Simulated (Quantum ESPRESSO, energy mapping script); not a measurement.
# MnSe: exchange couplings from total energies

Wanted: the magnetic order of MnSe, its couplings and an estimate of its ordering temperature, by PBE+U (4 eV), QE, GBRV.

Method: PBE with U = 4 eV on Mn d, ortho-atomic projectors; plane waves, U on orthogonalised atomic orbitals unless named otherwise, collinear spin, no spin–orbit coupling, in Quantum ESPRESSO 7.5.

The database entry behind the starting cell is an old determination (1938), so it need not match the best structure at ambient conditions.

**1. Starting point**

It takes space group F-43m (No. 216, cubic). Conventional cell: a = 5.820 Å, b = 5.820 Å, c = 5.820 Å, α = 90.00°, β = 90.00°, γ = 90.00°. Nearest to Mn lie 4 Se at 2.52 Å. Se has 4 Mn at 2.52 Å nearest. Farther neighbours and most contacts between anions are not listed.

As a file:

```cif
data_structure
_symmetry_space_group_name_H-M 'P 1'
_symmetry_Int_Tables_number 1
_cell_length_a 4.1154
_cell_length_b 4.1154
_cell_length_c 4.1154
_cell_angle_alpha 60.000
_cell_angle_beta 60.000
_cell_angle_gamma 60.000
_cell_volume 49.28
loop_
_atom_site_label
_atom_site_type_symbol
_atom_site_fract_x
_atom_site_fract_y
_atom_site_fract_z
_atom_site_occupancy
Mn1 Mn 0.00000 0.00000 0.00000 1
Se2 Se 0.25000 0.25000 0.25000 1
```

The U corrects the self-interaction that lets semilocal functionals spread d and f electrons too far. Its value here is typed, not computed. These runs use Quantum ESPRESSO.

**2. Probe run**

One run in the crystal's own cell, under PBE with U = 3 eV on Mn d, ortho-atomic projectors, Quantum ESPRESSO with GBRV potentials, shows which elements keep a moment. Transition or f elements with 0.3 μB or more enter the spin model; moments induced on other atoms do not.

Input file pw.in:

```
&control
  calculation = 'scf'
  prefix = 'pw'
  outdir = './tmp/'
  pseudo_dir = './pseudo/'
  verbosity = 'low'
/
&system
  ibrav = 0
  nat = 2
  ntyp = 2
  ecutwfc = 45
  ecutrho = 360
  nbnd = 21
  occupations = 'smearing'
  smearing = 'fd'
  degauss = 0.00367493
  nspin = 2
  starting_magnetization(1) = 0.3000
/
&electrons
  conv_thr = 5.0e-09
  electron_maxstep = 120
  mixing_beta = 0.3
  mixing_mode = 'plain'
/
ATOMIC_SPECIES
  Mn 54.9380 Mn.upf
  Se 78.9710 Se.upf
CELL_PARAMETERS angstrom
  0.00000000 2.91000000 2.91000000
  2.91000000 0.00000000 2.91000000
  2.91000000 2.91000000 0.00000000
ATOMIC_POSITIONS crystal
  Mn 0.00000000 0.00000000 0.00000000
  Se 0.25000000 0.25000000 0.25000000
K_POINTS automatic
  7 7 7 0 0 0
HUBBARD {ortho-atomic}
U Mn-3d 3
```

Started as:

```bash
$ OMP_NUM_THREADS=1 mpirun -n 8 pw.x -nk 8 -in pw.in > pw.out
```

What it wrote:

```text
Program PWSCF v.7.5 starts
[...]
unit-cell volume          =     332.5872 (a.u.)^3
     number of atoms/cell      =            2
[...]
number of electrons       =        21.00
     number of Kohn-Sham states=           21
     kinetic-energy cutoff     =      45.0000  Ry
     charge density cutoff     =     360.0000  Ry
     scf convergence threshold =      5.0E-09
[...]
Exchange-correlation= SLA  PW   PBE  PBE
[...]
Hubbard projectors: ortho-atomic
     Hubbard parameters of DFT+U (Dudarev formulation) in eV:
[...]
atomic species   magnetization
[...]
24 Sym. Ops. (no inversion) found
[...]
number of k points=    20  Fermi-Dirac smearing, width (Ry)=  0.0037
[...]
Number of occupied Hubbard levels =    5.0000
     Atomic wfc used for Hubbard projectors are orthogonalized
[...]
iteration #  1     ecut=    45.00 Ry     beta= 0.30
[...]
Number of occupied Hubbard levels =    4.9773
     total energy              =    -254.71568034 Ry
     estimated scf accuracy    <       0.51137390 Ry
     total magnetization       =     5.00 Bohr mag/cell
     absolute magnetization    =     5.00 Bohr mag/cell
     iteration #  2     ecut=    45.00 Ry     beta= 0.30
[...]
total energy              =    -254.81268061 Ry
     estimated scf accuracy    <       0.01950579 Ry
     total magnetization       =     5.00 Bohr mag/cell
     absolute magnetization    =     5.00 Bohr mag/cell
     iteration #  3     ecut=    45.00 Ry     beta= 0.30
[...]
total energy              =    -254.81944081 Ry
     estimated scf accuracy    <       0.00932998 Ry
     total magnetization       =     5.00 Bohr mag/cell
     absolute magnetization    =     5.00 Bohr mag/cell
[...]
total energy              =    -254.82032614 Ry
[...]
iteration # 10     ecut=    45.00 Ry     beta= 0.30
[...]
total energy              =    -254.82032622 Ry
     estimated scf accuracy    <          9.2E-09 Ry
     total magnetization       =     5.00 Bohr mag/cell
     absolute magnetization    =     5.00 Bohr mag/cell
     iteration # 11     ecut=    45.00 Ry     beta= 0.30
[...]
Magnetic moment per site  (integrated on atomic sphere of radius R)
     atom   1 (R=0.253)  charge= 13.0724  magn=  4.3956
     atom   2 (R=0.253)  charge=  3.8954  magn=  0.0428
     End of self-consistent calculation
     =================== HUBBARD OCCUPATIONS ===================
[...]
Number of occupied Hubbard levels =    5.2523
 ------ SPIN UP ------------
          k = 0.0000 0.0000 0.0000 (  1687 PWs)   bands (ev):
   -75.4326 -44.1617 -44.1617 -44.1617  -6.7060   1.1470   1.1470   1.1470
     2.0370   2.0370   7.0359   7.0359   7.0359   7.7858  12.5227  12.5227
[...]
k = 0.1010 0.1010-0.1010 (  1714 PWs)   bands (ev):
   -75.4326 -44.1622 -44.1618 -44.1618  -6.6065   1.1176   1.1924   1.1924
[...]
k = 0.2020 0.2020-0.2020 (  1685 PWs)   bands (ev):
[...]
k = 0.3030 0.3030-0.3030 (  1691 PWs)   bands (ev):
[...]
k = 0.2020-0.0000 0.0000 (  1720 PWs)   bands (ev):
[...]
k =-0.2020-0.4041 0.4041 (  1710 PWs)   bands (ev):
[...]
k =-0.1010-0.3030 0.3030 (  1690 PWs)   bands (ev):
[...]
k =-0.0000-0.2020 0.2020 (  1709 PWs)   bands (ev):
[...]
k = 0.4041-0.0000 0.0000 (  1700 PWs)   bands (ev):
[...]
k = 0.0000-0.4041 0.4041 (  1708 PWs)   bands (ev):
[...]
k = 0.4041 0.2020 0.0000 (  1699 PWs)   bands (ev):
[...]
------ SPIN DOWN ----------
          k = 0.0000 0.0000 0.0000 (  1687 PWs)   bands (ev):
[...]
k = 0.4041 0.2020-0.2020 (  1692 PWs)   bands (ev):
[...]
k = 0.5051 0.1010-0.1010 (  1697 PWs)   bands (ev):
[...]
k = 0.0000-0.4041 0.4041 (  1708 PWs)   bands (ev):
[...]
k = 0.6061-0.0000 0.0000 (  1712 PWs)   bands (ev):
[...]
k = 0.4041 0.2020 0.0000 (  1699 PWs)   bands (ev):
[...]
k =-0.1010-0.5051 0.7071 (  1686 PWs)   bands (ev):
[...]
16.6990  18.2656  20.1315  20.7566  21.6600
          k =-0.0000-0.4041 0.6061 (  1689 PWs)   bands (ev):
   -70.3613 -39.2035 -39.2026 -39.2020  -5.7237   2.8871   3.2122   4.1093
     8.1018   8.8316   9.2834   9.5617   9.9553  12.7726  13.8290  14.7799
    15.3918  18.2213  19.3790  21.6092  21.8145
     the Fermi energy is     7.4220 ev
!    total energy              =    -254.82032627 Ry
     estimated scf accuracy    <          1.8E-10 Ry
     smearing contrib. (-TS)   =      -0.00000029 Ry
     internal energy E=F+TS    =    -254.82032598 Ry
     The total energy is F=E-TS. E is the sum of the following terms:
     one-electron contribution =    -163.29103899 Ry
     hartree contribution      =      86.85808145 Ry
     xc contribution           =     -56.49313739 Ry
     ewald contribution        =    -121.92874642 Ry
     Hubbard energy            =       0.03451537 Ry
     total magnetization       =     5.00 Bohr mag/cell
     absolute magnetization    =     5.00 Bohr mag/cell
     convergence has been achieved in  11 iterations
=------------------------------------------------------------------------------=
   JOB DONE.
=------------------------------------------------------------------------------=
```

Run time: 7.6 s. Hardware: 8 MPI ranks of Intel Xeon Platinum 8559C (Emerald Rapids), shared host; peak memory 0.82 GiB.

Spin moment in the sphere by atom:

```
atom  spin moment in the sphere (μB)
 Mn1                            4.40
 Se2                            0.04
```

The run ends ferromagnetic; Mn carries the moments.

**3. Order 1: parallel, cell A of 4 atoms**

The parallel order is the zero of energy for this cell and mesh.

The potential files are GBRV's for PBE; pw.x takes the functional from them.

Input file pw.in:

```
&control
  calculation = 'scf'
  prefix = 'pw'
  outdir = './tmp/'
  pseudo_dir = './pseudo/'
  verbosity = 'low'
/
&system
  ibrav = 0
  nat = 4
  ntyp = 2
  ecutwfc = 45
  ecutrho = 360
  nbnd = 38
  occupations = 'smearing'
  smearing = 'fd'
  degauss = 0.00367493
  nspin = 2
  starting_magnetization(1) = 0.3000
/
&electrons
  conv_thr = 1.0e-08
  electron_maxstep = 120
  mixing_beta = 0.3
  mixing_mode = 'plain'
/
ATOMIC_SPECIES
  Mn 54.9380 Mn.upf
  Se 78.9710 Se.upf
CELL_PARAMETERS angstrom
  0.00000000 -2.91000000 -2.91000000
  -2.91000000 0.00000000 -2.91000000
  2.91000000 2.91000000 -5.82000000
ATOMIC_POSITIONS crystal
  Mn 0.50000000 0.50000000 0.50000000
  Mn 0.00000000 0.00000000 0.00000000
  Se 0.12500000 0.12500000 0.62500000
  Se 0.62500000 0.62500000 0.12500000
K_POINTS automatic
  6 6 6 0 0 0
HUBBARD {ortho-atomic}
U Mn-3d 4
```

What it wrote:

```text
[banner, memory and clock lines left out]
Program PWSCF v.7.5 starts
[...]
unit-cell volume          =     665.1745 (a.u.)^3
     number of atoms/cell      =            4
[...]
number of electrons       =        42.00
     number of Kohn-Sham states=           38
     kinetic-energy cutoff     =      45.0000  Ry
     charge density cutoff     =     360.0000  Ry
     scf convergence threshold =      1.0E-08
[...]
Exchange-correlation= SLA  PW   PBE  PBE
[...]
Hubbard projectors: ortho-atomic
     Hubbard parameters of DFT+U (Dudarev formulation) in eV:
[...]
atomic species   magnetization
[...]
6 Sym. Ops. (no inversion) found
[...]
number of k points=    32  Fermi-Dirac smearing, width (Ry)=  0.0037
[...]
Number of occupied Hubbard levels =   10.0000
     Atomic wfc used for Hubbard projectors are orthogonalized
[...]
iteration #  1     ecut=    45.00 Ry     beta= 0.30
[...]
Number of occupied Hubbard levels =    9.9727
     total energy              =    -509.43623826 Ry
     estimated scf accuracy    <       0.95905608 Ry
     total magnetization       =    10.00 Bohr mag/cell
     absolute magnetization    =    10.00 Bohr mag/cell
     iteration #  2     ecut=    45.00 Ry     beta= 0.30
[...]
total energy              =    -509.60142689 Ry
     estimated scf accuracy    <       0.04601241 Ry
     total magnetization       =    10.00 Bohr mag/cell
     absolute magnetization    =    10.00 Bohr mag/cell
     iteration #  3     ecut=    45.00 Ry     beta= 0.30
[...]
total energy              =    -509.61700670 Ry
     estimated scf accuracy    <       0.01856719 Ry
     total magnetization       =    10.00 Bohr mag/cell
     absolute magnetization    =    10.00 Bohr mag/cell
     iteration #  4     ecut=    45.00 Ry     beta= 0.30
[...]
total energy              =    -509.61838212 Ry
     estimated scf accuracy    <       0.00280346 Ry
     total magnetization       =    10.00 Bohr mag/cell
     absolute magnetization    =    10.00 Bohr mag/cell
     iteration #  5     ecut=    45.00 Ry     beta= 0.30
[...]
total energy              =    -509.61864571 Ry
     estimated scf accuracy    <       0.00031061 Ry
     total magnetization       =    10.00 Bohr mag/cell
     absolute magnetization    =    10.00 Bohr mag/cell
     iteration #  6     ecut=    45.00 Ry     beta= 0.30
[...]
total energy              =    -509.61875453 Ry
     estimated scf accuracy    <       0.00006675 Ry
     total magnetization       =    10.00 Bohr mag/cell
     absolute magnetization    =    10.00 Bohr mag/cell
     iteration #  7     ecut=    45.00 Ry     beta= 0.30
[...]
total energy              =    -509.61878542 Ry
     estimated scf accuracy    <       0.00002277 Ry
     total magnetization       =    10.00 Bohr mag/cell
     absolute magnetization    =    10.00 Bohr mag/cell
     iteration #  8     ecut=    45.00 Ry     beta= 0.30
[...]
total energy              =    -509.61879171 Ry
     estimated scf accuracy    <       0.00000028 Ry
     total magnetization       =    10.00 Bohr mag/cell
     absolute magnetization    =    10.00 Bohr mag/cell
     iteration #  9     ecut=    45.00 Ry     beta= 0.30
[...]
total energy              =    -509.61879242 Ry
     estimated scf accuracy    <       0.00000006 Ry
     total magnetization       =    10.00 Bohr mag/cell
     absolute magnetization    =    10.00 Bohr mag/cell
     iteration # 10     ecut=    45.00 Ry     beta= 0.30
[...]
total energy              =    -509.61879255 Ry
     estimated scf accuracy    <       0.00000004 Ry
     total magnetization       =    10.00 Bohr mag/cell
     absolute magnetization    =    10.00 Bohr mag/cell
     iteration # 11     ecut=    45.00 Ry     beta= 0.30
[...]
Magnetic moment per site  (integrated on atomic sphere of radius R)
     atom   1 (R=0.253)  charge= 13.0628  magn=  4.4299
     atom   2 (R=0.253)  charge= 13.0631  magn=  4.4300
     atom   3 (R=0.253)  charge=  3.9011  magn=  0.0256
     atom   4 (R=0.253)  charge=  3.9015  magn=  0.0256
     End of self-consistent calculation
     =================== HUBBARD OCCUPATIONS ===================
     ------------------------ ATOM    1 ------------------------
     Tr[ns(  1)] (up, down, total) =   4.96357  0.26154  5.22511
     Atomic magnetic moment for atom   1 =   4.70202
     SPIN  1
     eigenvalues:
       0.990  0.990  0.990  0.996  0.996
     eigenvectors (columns):
       0.000  0.000  0.000 -0.646 -0.764
      -0.577 -0.467  0.670  0.000 -0.000
      -0.577 -0.347 -0.739 -0.000  0.000
      -0.000  0.000 -0.000  0.764 -0.646
      -0.577  0.814  0.069  0.000  0.000
     occupation matrix ns (before diag.):
       0.996  0.000  0.000  0.000 -0.000
       0.000  0.990 -0.000  0.000 -0.000
[...]
-6.5419  -6.2687   0.6849   0.7382   0.7382   0.8262   0.8262   0.8960
[...]
13.1005  13.4260  16.6241  16.6242  16.7272  17.2109
          k =-0.1768-0.1768 0.1768 (  3370 PWs)   bands (ev):
[...]
13.0911  13.0911  16.6167  16.6167  16.6167  16.8791
          k =-0.1768 0.0589-0.0589 (  3417 PWs)   bands (ev):
[...]
13.6414  14.5102  15.7589  17.2837  17.4419  17.9590
          k =-0.1179 0.1179-0.1179 (  3400 PWs)   bands (ev):
[...]
13.8002  14.1949  16.6242  16.6244  16.9438  17.3416
          k =-0.0589 0.1768-0.1768 (  3398 PWs)   bands (ev):
[...]
13.4317  13.9860  15.9865  16.6477  16.7927  18.0487
          k =-0.3536-0.1179 0.1179 (  3396 PWs)   bands (ev):
[...]
13.2800  14.0786  15.7039  15.8616  17.4433  18.2114
          k =-0.2946-0.0589 0.0589 (  3392 PWs)   bands (ev):
[...]
13.5971  13.9146  15.0193  15.9570  17.9422  18.2245
          k =-0.2357 0.0000-0.0000 (  3410 PWs)   bands (ev):
[...]
13.5359  13.8394  14.9774  16.7708  17.9813  17.9844
          k =-0.3536 0.1179-0.1179 (  3398 PWs)   bands (ev):
[...]
k =-0.2946 0.1768-0.1768 (  3383 PWs)   bands (ev):
[...]
k =-0.2357 0.2357-0.2357 (  3375 PWs)   bands (ev):
[...]
k =-0.5303-0.0589 0.0589 (  3385 PWs)   bands (ev):
[...]
k =-0.4714-0.0000 0.0000 (  3398 PWs)   bands (ev):
[...]
k =-0.4125 0.0589-0.0589 (  3399 PWs)   bands (ev):
[...]
k = 0.5303-0.1768 0.1768 (  3384 PWs)   bands (ev):
[...]
k = 0.5893-0.1179 0.1179 (  3376 PWs)   bands (ev):
[...]
k = 0.6482-0.0589 0.0589 (  3404 PWs)   bands (ev):
[...]
k = 0.3536-0.3536 0.3536 (  3386 PWs)   bands (ev):
[... cut ...]
[...]
------ SPIN DOWN ----------
          k = 0.0000 0.0000-0.0000 (  3381 PWs)   bands (ev):
[...]
k = 0.0589 0.0589-0.0589 (  3396 PWs)   bands (ev):
[...]
k = 0.1179 0.1179-0.1179 (  3399 PWs)   bands (ev):
[...]
k =-0.1768-0.1768 0.1768 (  3370 PWs)   bands (ev):
[...]
k =-0.1768 0.0589-0.0589 (  3417 PWs)   bands (ev):
[...]
k =-0.1179 0.1179-0.1179 (  3400 PWs)   bands (ev):
[...]
k =-0.0589 0.1768-0.1768 (  3398 PWs)   bands (ev):
[...]
k =-0.3536-0.1179 0.1179 (  3396 PWs)   bands (ev):
[...]
k =-0.2946-0.0589 0.0589 (  3392 PWs)   bands (ev):
[...]
k =-0.2357 0.0000-0.0000 (  3410 PWs)   bands (ev):
[...]
k =-0.3536 0.1179-0.1179 (  3398 PWs)   bands (ev):
[...]
k =-0.2946 0.1768-0.1768 (  3383 PWs)   bands (ev):
[...]
k =-0.2357 0.2357-0.2357 (  3375 PWs)   bands (ev):
[...]
k =-0.5303-0.0589 0.0589 (  3385 PWs)   bands (ev):
[...]
k =-0.4714-0.0000 0.0000 (  3398 PWs)   bands (ev):
[...]
k =-0.4125 0.0589-0.0589 (  3399 PWs)   bands (ev):
[...]
k = 0.5303-0.1768 0.1768 (  3384 PWs)   bands (ev):
[...]
k = 0.5893-0.1179 0.1179 (  3376 PWs)   bands (ev):
[...]
k = 0.6482-0.0589 0.0589 (  3404 PWs)   bands (ev):
[...]
k = 0.3536-0.3536 0.3536 (  3386 PWs)   bands (ev):
[...]
k =-0.2946-0.0589-0.1768 (  3387 PWs)   bands (ev):
[...]
k =-0.2357 0.0000-0.2357 (  3396 PWs)   bands (ev):
[...]
k =-0.4714-0.2357 0.0000 (  3390 PWs)   bands (ev):
[...]
k =-0.4125-0.1768-0.0589 (  3384 PWs)   bands (ev):
[...]
k = 0.5893-0.3536 0.1179 (  3390 PWs)   bands (ev):
[...]
k = 0.6482-0.2946 0.0589 (  3389 PWs)   bands (ev):
[...]
k = 0.7071-0.2357 0.0000 (  3390 PWs)   bands (ev):
[...]
k = 0.4125-0.5303 0.2946 (  3388 PWs)   bands (ev):
[...]
15.7382  16.6645  17.8660  18.2677  19.0626  19.9463
          k = 0.4714-0.4714 0.2357 (  3376 PWs)   bands (ev):
[...]
15.6444  16.6942  17.8250  17.9790  19.7426  19.8892
          k = 0.5303-0.4125 0.1768 (  3388 PWs)   bands (ev):
[...]
15.7279  16.6068  17.6393  17.6616  19.2690  20.2805
          k = 0.4714-0.4714 0.0000 (  3398 PWs)   bands (ev):
[...]
10.3180  10.3551  12.3668  12.9230  13.3673  13.8894  14.6518  15.5005
    15.7592  15.9053  16.9260  17.5645  18.4811  19.4369
          k = 0.5303-0.4125-0.0589 (  3390 PWs)   bands (ev):
   -70.4151 -70.4151 -39.2557 -39.2557 -39.2547 -39.2547 -39.2541 -39.2541
    -5.7301  -5.7301   2.7835   2.7835   3.3201   3.3201   4.3296   4.3296
     8.5653   8.5653   9.2955   9.2955   9.5862   9.5862  10.0427  10.0427
    10.3368  10.3368  12.5577  12.5577  13.7378  13.7379  14.9387  14.9387
    15.8955  15.8956  17.3112  17.3113  18.8489  18.8489
     the Fermi energy is     7.4083 ev
!    total energy              =    -509.61879264 Ry
     estimated scf accuracy    <          2.2E-09 Ry
     smearing contrib. (-TS)   =      -0.00000015 Ry
     internal energy E=F+TS    =    -509.61879248 Ry
     The total energy is F=E-TS. E is the sum of the following terms:
     one-electron contribution =    -326.43743154 Ry
     hartree contribution      =     173.59051022 Ry
     xc contribution           =    -112.99696409 Ry
     ewald contribution        =    -243.85749284 Ry
     Hubbard energy            =       0.08258575 Ry
     total magnetization       =    10.00 Bohr mag/cell
     absolute magnetization    =    10.00 Bohr mag/cell
     convergence has been achieved in  11 iterations
```

Run time: 26 s. Hardware: 8 MPI ranks; peak memory 1.2 GiB.

Spin moment in the sphere by atom:

```
atom  spin moment in the sphere (μB)
 Mn1                            4.43
 Mn2                            4.43
 Se3                            0.03
 Se4                            0.03
```

The run ends ferromagnetic.

(Part 1 of 3 ends here.)

[Logs and program files are shortened in this print: banners, set-up blocks, solver, clock and traceback lines can be left out without a mark of their own.]

[Logs are printed without paths, hosts, clocks, repeated set-up lines and the standing remarks that a program may print on its own settings, such as how far it seeks lower states.]

[Hosts, paths, dates, database ids (printed as entryN), source tags and the programs' standing remarks are cut or masked in the printed files.]

[Where a cell is said to come from a database of computed structures, the database is the Materials Project.]
